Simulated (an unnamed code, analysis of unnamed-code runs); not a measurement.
# Migration in GaBO3 (R-3c): V_B hop (3.5 Å), charge −3

Aim: the barrier of one jump in GaBO3 (R-3c) at charge −3: V_B hop (3.5 Å). The model is a cell of 80 host atoms with 1 B taken out; B is the atom that moves.

Main program and level: unnamed code; plane-wave PAW DFT, PBEsol; nudged elastic band between two relaxed defect structures at fixed charge in a uniform background.

### Step 1. The structure

The cell holds 79 atoms: 16 Ga, 15 B and 48 O. Its edges and angles: a = 10.832 Å, b = 10.832 Å, c = 10.832 Å, α = 50.1°, β = 50.1°, γ = 50.1°. It derives from GaBO3 (space group R-3c). Nearest the centre at fractional (0.500, 0.500, 0.250): O46 at 1.37 Å, O28 at 1.37 Å, B4 at 1.77 Å, O25 at 2.25 Å, O50 at 2.25 Å, Ga41 at 2.29 Å, Ga21 at 2.29 Å, O27 at 2.46 Å. The cell carries charge −3.

The cell's shortest repeat is 9.2 Å.

### Step 2. Relaxation of the start point, charge −3

A barrier is counted from a minimum, so both ends are relaxed first. Small random displacements break the symmetry of the ideal sites, so that the defect can distort if it gains by it. The charge of −3 is set by the electron count, and a uniform background keeps the cell neutral.

qm3.start/input.yaml reads:

```yaml
crystal:
  lattice:
    - [4.58490471, 2.64709597, 9.44984594]
    - [-4.58490471, 2.64709597, 9.44984594]
    - [0.0, -5.29419194, 9.44984594]
  atoms:
    - { symbol: Ga, position: [0.25, 0.25, 0.25] }
    - { symbol: Ga, position: [0.0, 0.0, 0.0] }
    - { symbol: B, position: [0.125, 0.125, 0.125] }
    - { symbol: B, position: [0.375, 0.375, 0.375] }
    - { symbol: O, position: [0.47446153, 0.27553847, 0.125] }
    - { symbol: O, position: [0.125, 0.47446153, 0.27553847] }
    - { symbol: O, position: [0.27553847, 0.125, 0.47446153] }
    - { symbol: O, position: [0.375, 0.02553847, 0.22446153] }
    - { symbol: O, position: [0.22446153, 0.375, 0.02553847] }
    - { symbol: O, position: [0.02553847, 0.22446153, 0.375] }
    - { symbol: Ga, position: [0.25, 0.25, 0.75] }
    - { symbol: Ga, position: [0.0, 0.0, 0.5] }
    - { symbol: B, position: [0.125, 0.125, 0.625] }
    - { symbol: B, position: [0.375, 0.375, 0.875] }
    - { symbol: O, position: [0.47446153, 0.27553847, 0.625] }
    - { symbol: O, position: [0.125, 0.47446153, 0.77553847] }
    - { symbol: O, position: [0.27553847, 0.125, 0.97446153] }
    - { symbol: O, position: [0.375, 0.02553847, 0.72446153] }
    - { symbol: O, position: [0.22446153, 0.375, 0.52553847] }
    - { symbol: O, position: [0.02553847, 0.22446153, 0.875] }
    - { symbol: Ga, position: [0.25, 0.75, 0.25] }
    - { symbol: Ga, position: [0.0, 0.5, 0.0] }
    - { symbol: B, position: [0.125, 0.625, 0.125] }
    - { symbol: B, position: [0.375, 0.875, 0.375] }
    - { symbol: O, position: [0.47446153, 0.77553847, 0.125] }
    - { symbol: O, position: [0.125, 0.97446153, 0.27553847] }
    - { symbol: O, position: [0.27553847, 0.625, 0.47446153] }
    - { symbol: O, position: [0.375, 0.52553847, 0.22446153] }
    - { symbol: O, position: [0.22446153, 0.875, 0.02553847] }
    - { symbol: O, position: [0.02553847, 0.72446153, 0.375] }
    - { symbol: Ga, position: [0.25, 0.75, 0.75] }
    - { symbol: Ga, position: [0.0, 0.5, 0.5] }
    - { symbol: B, position: [0.125, 0.625, 0.625] }
    - { symbol: B, position: [0.375, 0.875, 0.875] }
    - { symbol: O, position: [0.47446153, 0.77553847, 0.625] }
    - { symbol: O, position: [0.125, 0.97446153, 0.77553847] }
    - { symbol: O, position: [0.27553847, 0.625, 0.97446153] }
    - { symbol: O, position: [0.375, 0.52553847, 0.72446153] }
    - { symbol: O, position: [0.22446153, 0.875, 0.52553847] }
    - { symbol: O, position: [0.02553847, 0.72446153, 0.875] }
    - { symbol: Ga, position: [0.75, 0.25, 0.25] }
    - { symbol: Ga, position: [0.5, 0.0, 0.0] }
    - { symbol: B, position: [0.625, 0.125, 0.125] }
    - { symbol: B, position: [0.875, 0.375, 0.375] }
    - { symbol: O, position: [0.97446153, 0.27553847, 0.125] }
    - { symbol: O, position: [0.625, 0.47446153, 0.27553847] }
    - { symbol: O, position: [0.77553847, 0.125, 0.47446153] }
    - { symbol: O, position: [0.875, 0.02553847, 0.22446153] }
    - { symbol: O, position: [0.72446153, 0.375, 0.02553847] }
    - { symbol: O, position: [0.52553847, 0.22446153, 0.375] }
    - { symbol: Ga, position: [0.75, 0.25, 0.75] }
    - { symbol: Ga, position: [0.5, 0.0, 0.5] }
    - { symbol: B, position: [0.625, 0.125, 0.625] }
    - { symbol: B, position: [0.875, 0.375, 0.875] }
    - { symbol: O, position: [0.97446153, 0.27553847, 0.625] }
    - { symbol: O, position: [0.625, 0.47446153, 0.77553847] }
    - { symbol: O, position: [0.77553847, 0.125, 0.97446153] }
    - { symbol: O, position: [0.875, 0.02553847, 0.72446153] }
    - { symbol: O, position: [0.72446153, 0.375, 0.52553847] }
    - { symbol: O, position: [0.52553847, 0.22446153, 0.875] }
    - { symbol: Ga, position: [0.75, 0.75, 0.25] }
    - { symbol: Ga, position: [0.5, 0.5, 0.0] }
    - { symbol: B, position: [0.875, 0.875, 0.375] }
    - { symbol: O, position: [0.97446153, 0.77553847, 0.125] }
    - { symbol: O, position: [0.625, 0.97446153, 0.27553847] }
    - { symbol: O, position: [0.77553847, 0.625, 0.47446153] }
    - { symbol: O, position: [0.875, 0.52553847, 0.22446153] }
    - { symbol: O, position: [0.72446153, 0.875, 0.02553847] }
    - { symbol: O, position: [0.52553847, 0.72446153, 0.375] }
    - { symbol: Ga, position: [0.75, 0.75, 0.75] }
    - { symbol: Ga, position: [0.5, 0.5, 0.5] }
    - { symbol: B, position: [0.625, 0.625, 0.625] }
    - { symbol: B, position: [0.875, 0.875, 0.875] }
    - { symbol: O, position: [0.97446153, 0.77553847, 0.625] }
    - { symbol: O, position: [0.625, 0.97446153, 0.77553847] }
    - { symbol: O, position: [0.77553847, 0.625, 0.97446153] }
    - { symbol: O, position: [0.875, 0.52553847, 0.72446153] }
    - { symbol: O, position: [0.72446153, 0.875, 0.52553847] }
    - { symbol: O, position: [0.52553847, 0.72446153, 0.875] }
total_charge: -3
basis:
  ecutwfc: 420
  xc_grid: 2
hamiltonian:
  xc: pbesol
kpoints:
  mp_grid: { grid: [1, 1, 1], shift: [0.25, 0.25, 0.25] }
scf:
  occupations: { method: fixed }
  max_iter: 100
output:
  forces: true
relax:
  f_tol: 0.02
  max_steps: 70
  random_displacement: { amplitude: 0.03, seed: 5411 }
```

The run is started by

```bash
$ dft run input.yaml --threads 32 --pin off --max-ram 84787MiB --backend cuda --events-out ev --progress --plain --runs-dir out --max-vram 78GiB
```

The log of the run:

```text
[...]
Engine: dft, aarch64-unknown-linux-gnu
[...]
Pseudopotential: Ga, paw, valence charge 13, recommended cutoff 420 eV (normal), Ga.paw
Pseudopotential: B, paw, valence charge 3, recommended cutoff 420 eV (normal), B.paw
Pseudopotential: O, paw, valence charge 6, recommended cutoff 420 eV (normal), O.paw
Functional definition: PBEsol
[...]
Crystal: 79 atoms, lattice volume = 688.139 Å³
Basis set: ecut = 420 eV, 13447 PW (Γ), exchange–correlation on 150×150×150 points (8 copies of the dense FFT grid, shifted against one another)
Bands: 351, of which v1, the nominal top of the filled ones, is band 272 counted from 1 (271 counted from 0)
[...]
k-points: 1
[...]
SCF iter   2: F=—  HF=-89113.700375 eV  |F-HF|=—  |Δ(HF+E_count)|=    2.99e0  Δρ=1.78e-2  dr2=1.56e0  ethr=1.77e-3  ⟨swp⟩=2.0  Hψ=592  notcnv=0  defer=77
[...]
SCF 1 converged in 11 iterations: F = -89113.073133 eV  dr2 = 2.51e-7
[...]
relax step   1: F+E_penalty+E_count = -89113.07313256 eV  Δ(F+E_penalty+E_count) = +0.000e0 eV  max|allowed force component| = 3.402e0 eV/Å  Δτ_max = 0.0000 Å  (11 SCF iters, dr2 threshold 1.00e-5 eV, [...]
[...]
SCF iter   1: F=—  HF=-89116.510656 eV  |F-HF|=—  |Δ(HF+E_count)|=         —  Δρ=1.66e-2  dr2=8.74e-1  ethr=1.60e-4  ⟨swp⟩=1.0  Hψ=1107  notcnv=0  defer=77
[...]
SCF iter   2: F=—  HF=-89116.328677 eV  |F-HF|=—  |Δ(HF+E_count)|=   1.82e-1  Δρ=7.34e-3  dr2=1.57e-1  ethr=1.60e-4  ⟨swp⟩=3.0  Hψ=516  notcnv=0  defer=77
[...]
SCF 2 converged in 6 iterations: F = -89116.305740 eV  dr2 = 2.57e-5
[...]
SCF 6 converged in 6 iterations: F = -89117.515393 eV  dr2 = 6.37e-8
relax step   6: F+E_penalty+E_count = -89117.51539343 eV  Δ(F+E_penalty+E_count) = -1.441e-3 eV  max|allowed force component| = 1.661e-2 eV/Å  Δτ_max = 0.0076 Å  (6 SCF iters, accepted)
SCF converged after 6 iterations
[...]
```

Wall time 4.3 s (1 × NVIDIA GB200 with 32 threads of Arm Neoverse V2, shared host); peak memory 1.2 GiB.

Relaxation path:

```tsv
step	energy less that of the first step (eV)	largest force component (eV/Å)
1	0.0000	3.4021
3	-3.9963	1.3565
5	-4.4408	0.0456
6	-4.4423	0.0166
```

The atoms that moved most (Å, from the sites as typed, ahead of the random displacement):

```tsv
atom	dx	dy	dz	length
O46	0.088	-0.152	0.000	0.176
O76	0.088	0.152	0.000	0.175
O25	-0.175	0.000	0.001	0.175
Ga71	0.040	0.100	-0.091	0.141
Ga21	0.066	0.085	0.091	0.141
Ga22	-0.106	-0.015	-0.091	0.141
Ga42	0.066	-0.085	-0.091	0.141
Ga70	0.040	-0.099	0.091	0.141
```

Neighbours of B4 at the end:

```tsv
atom	distance (Å)
O28	1.375
O50	1.378
O19	1.385
O46	2.807
O7	2.853
Ga41	2.856
O6	2.859
O27	2.859
O5	2.860
Ga62	2.876
O15	2.884
Ga32	2.895
Ga52	2.896
Ga11	2.912
```

Numbers from this step:

| Item | Value |
| --- | --- |
| free energy | -89117.5154 eV |
| r.m.s. move of the farther half of the atoms | 0.03286 Å |
| largest move from the ideal geometry of this structure, a common shift of the far atoms taken out | 0.1823 Å |

The relaxation gained 4.442 eV and ended with a largest force component of 0.017 eV/Å.

### Step 3. Relaxation of the end point, charge −3

The end point is relaxed in the same cell and settings, so that the two energies compare. Atoms more than 3.2 Å from the middle of the hop start where the first relaxation left them, the nearer ones on or close to their ideal places, with small random displacements.

qm3.end/input.yaml reads:

```yaml
crystal:
  lattice:
    - [4.58490471, 2.64709597, 9.44984594]
    - [-4.58490471, 2.64709597, 9.44984594]
    - [0.0, -5.29419194, 9.44984594]
  atoms:
    - { symbol: Ga, position: [0.2489891, 0.25117483, 0.24730209] }
    - { symbol: Ga, position: [-0.00138358, 0.00078483, 0.00338082] }
[... 1 atom line left out ...]
    - { symbol: B, position: [0.625, 0.625, 0.125] }
[... 16 atom lines left out ...]
    - { symbol: Ga, position: [0.25, 0.75, 0.25] }
[... 3 atom lines left out ...]
    - { symbol: O, position: [0.47446153, 0.77553847, 0.125] }
[... 1 atom line left out ...]
    - { symbol: O, position: [0.27553847, 0.625, 0.47446153] }
    - { symbol: O, position: [0.375, 0.52553847, 0.22446153] }
[... 12 atom lines left out ...]
    - { symbol: Ga, position: [0.75, 0.25, 0.25] }
[... 4 atom lines left out ...]
    - { symbol: O, position: [0.625, 0.47446153, 0.27553847] }
[... 2 atom lines left out ...]
    - { symbol: O, position: [0.72446153, 0.375, 0.02553847] }
    - { symbol: O, position: [0.52553847, 0.22446153, 0.375] }
[... 11 atom lines left out ...]
    - { symbol: Ga, position: [0.5, 0.5, 0.0] }
[... 8 atom lines left out ...]
    - { symbol: Ga, position: [0.5, 0.5, 0.5] }
[... 4 atom lines left out ...]
    - { symbol: O, position: [0.77553847, 0.625, 0.97446153] }
[... 2 atom lines left out ...]
    - { symbol: O, position: [0.52553847, 0.72446153, 0.875] }
total_charge: -3
basis:
  ecutwfc: 420
  xc_grid: 2
hamiltonian:
  xc: pbesol
kpoints:
  mp_grid: { grid: [1, 1, 1], shift: [0.25, 0.25, 0.25] }
scf:
  occupations: { method: fixed }
  max_iter: 100
output:
  forces: true
relax:
  f_tol: 0.02
  max_steps: 70
  random_displacement: { amplitude: 0.01, seed: 5411 }
```

The log of the run:

```text
[...]
Crystal: 79 atoms, lattice volume = 688.139 Å³
Basis set: ecut = 420 eV, 13447 PW (Γ), exchange–correlation on 150×150×150 points (8 copies of the dense FFT grid, shifted against one another)
Bands: 351, of which v1, the nominal top of the filled ones, is band 272 counted from 1 (271 counted from 0)
[...]
k-points: 1
[...]
SCF iter   2: F=—  HF=-89113.398329 eV  |F-HF|=—  |Δ(HF+E_count)|=    2.94e0  Δρ=1.80e-2  dr2=1.56e0  ethr=1.77e-3  ⟨swp⟩=2.0  Hψ=592  notcnv=0  defer=77
[...]
SCF 1 converged in 10 iterations: F = -89112.779227 eV  dr2 = 8.48e-6
[...]
relax step   1: F+E_penalty+E_count = -89112.77922670 eV  Δ(F+E_penalty+E_count) = +0.000e0 eV  max|allowed force component| = 3.481e0 eV/Å  Δτ_max = 0.0000 Å  (10 SCF iters, dr2 threshold 1.00e-5 eV, [...]
[...]
SCF 2 converged in 7 iterations: F = -89116.198865 eV  dr2 = 9.27e-6
[...]
SCF 6 converged in 6 iterations: F = -89117.515469 eV  dr2 = 1.04e-8
relax step   6: F+E_penalty+E_count = -89117.51546948 eV  Δ(F+E_penalty+E_count) = -2.219e-4 eV  max|allowed force component| = 2.318e-3 eV/Å  Δτ_max = 0.0023 Å  (6 SCF iters, accepted)
SCF converged after 6 iterations
[...]
```

Elapsed: 3.8 s, on 1 × NVIDIA GB200 with 32 threads; peak memory 1.4 GiB; 18 s of CPU time.

Relaxation path:

```tsv
step	energy less that of the first step (eV)	largest force component (eV/Å)
1	0.0000	3.4814
3	-4.4586	0.7934
5	-4.7360	0.0201
6	-4.7362	0.0023
```

The atoms that moved most (Å, from the sites as typed, ahead of the random displacement):

```tsv
atom	dx	dy	dz	length
O19	-0.089	-0.157	0.002	0.180
O50	0.176	-0.004	0.002	0.176
O28	-0.088	0.149	0.002	0.174
Ga70	-0.041	0.098	-0.112	0.154
Ga11	-0.041	0.097	-0.111	0.153
Ga62	-0.041	-0.102	0.092	0.144
Ga41	-0.066	-0.088	-0.089	0.141
Ga21	0.105	-0.018	-0.089	0.139
```

Neighbours of B4 at the end:

```tsv
atom	distance (Å)
O46	1.375
O25	1.378
O76	1.385
O28	2.806
O68	2.852
Ga21	2.856
O67	2.859
O49	2.860
O69	2.860
Ga71	2.876
O79	2.885
Ga22	2.895
Ga42	2.896
Ga70	2.912
```

Numbers from this step:

- free energy: -89117.5155 eV
- r.m.s. move of the farther half of the atoms: 0.03288 Å
- largest move from the ideal geometry of this structure, a common shift of the far atoms taken out: 0.1833 Å

The relaxation gained 4.736 eV and ended with a largest force component of 0.0023 eV/Å. The end lies within 1 meV of the start.

[end of part 1 of 3]

[Logs are printed without paths, hosts, clocks, repeated set-up lines and the standing remarks that a program may print on its own settings, such as how far it seeks lower states.]

[Hosts, paths, dates, database ids (printed as entryN), source tags and the programs' standing remarks are cut or masked in the printed files.]
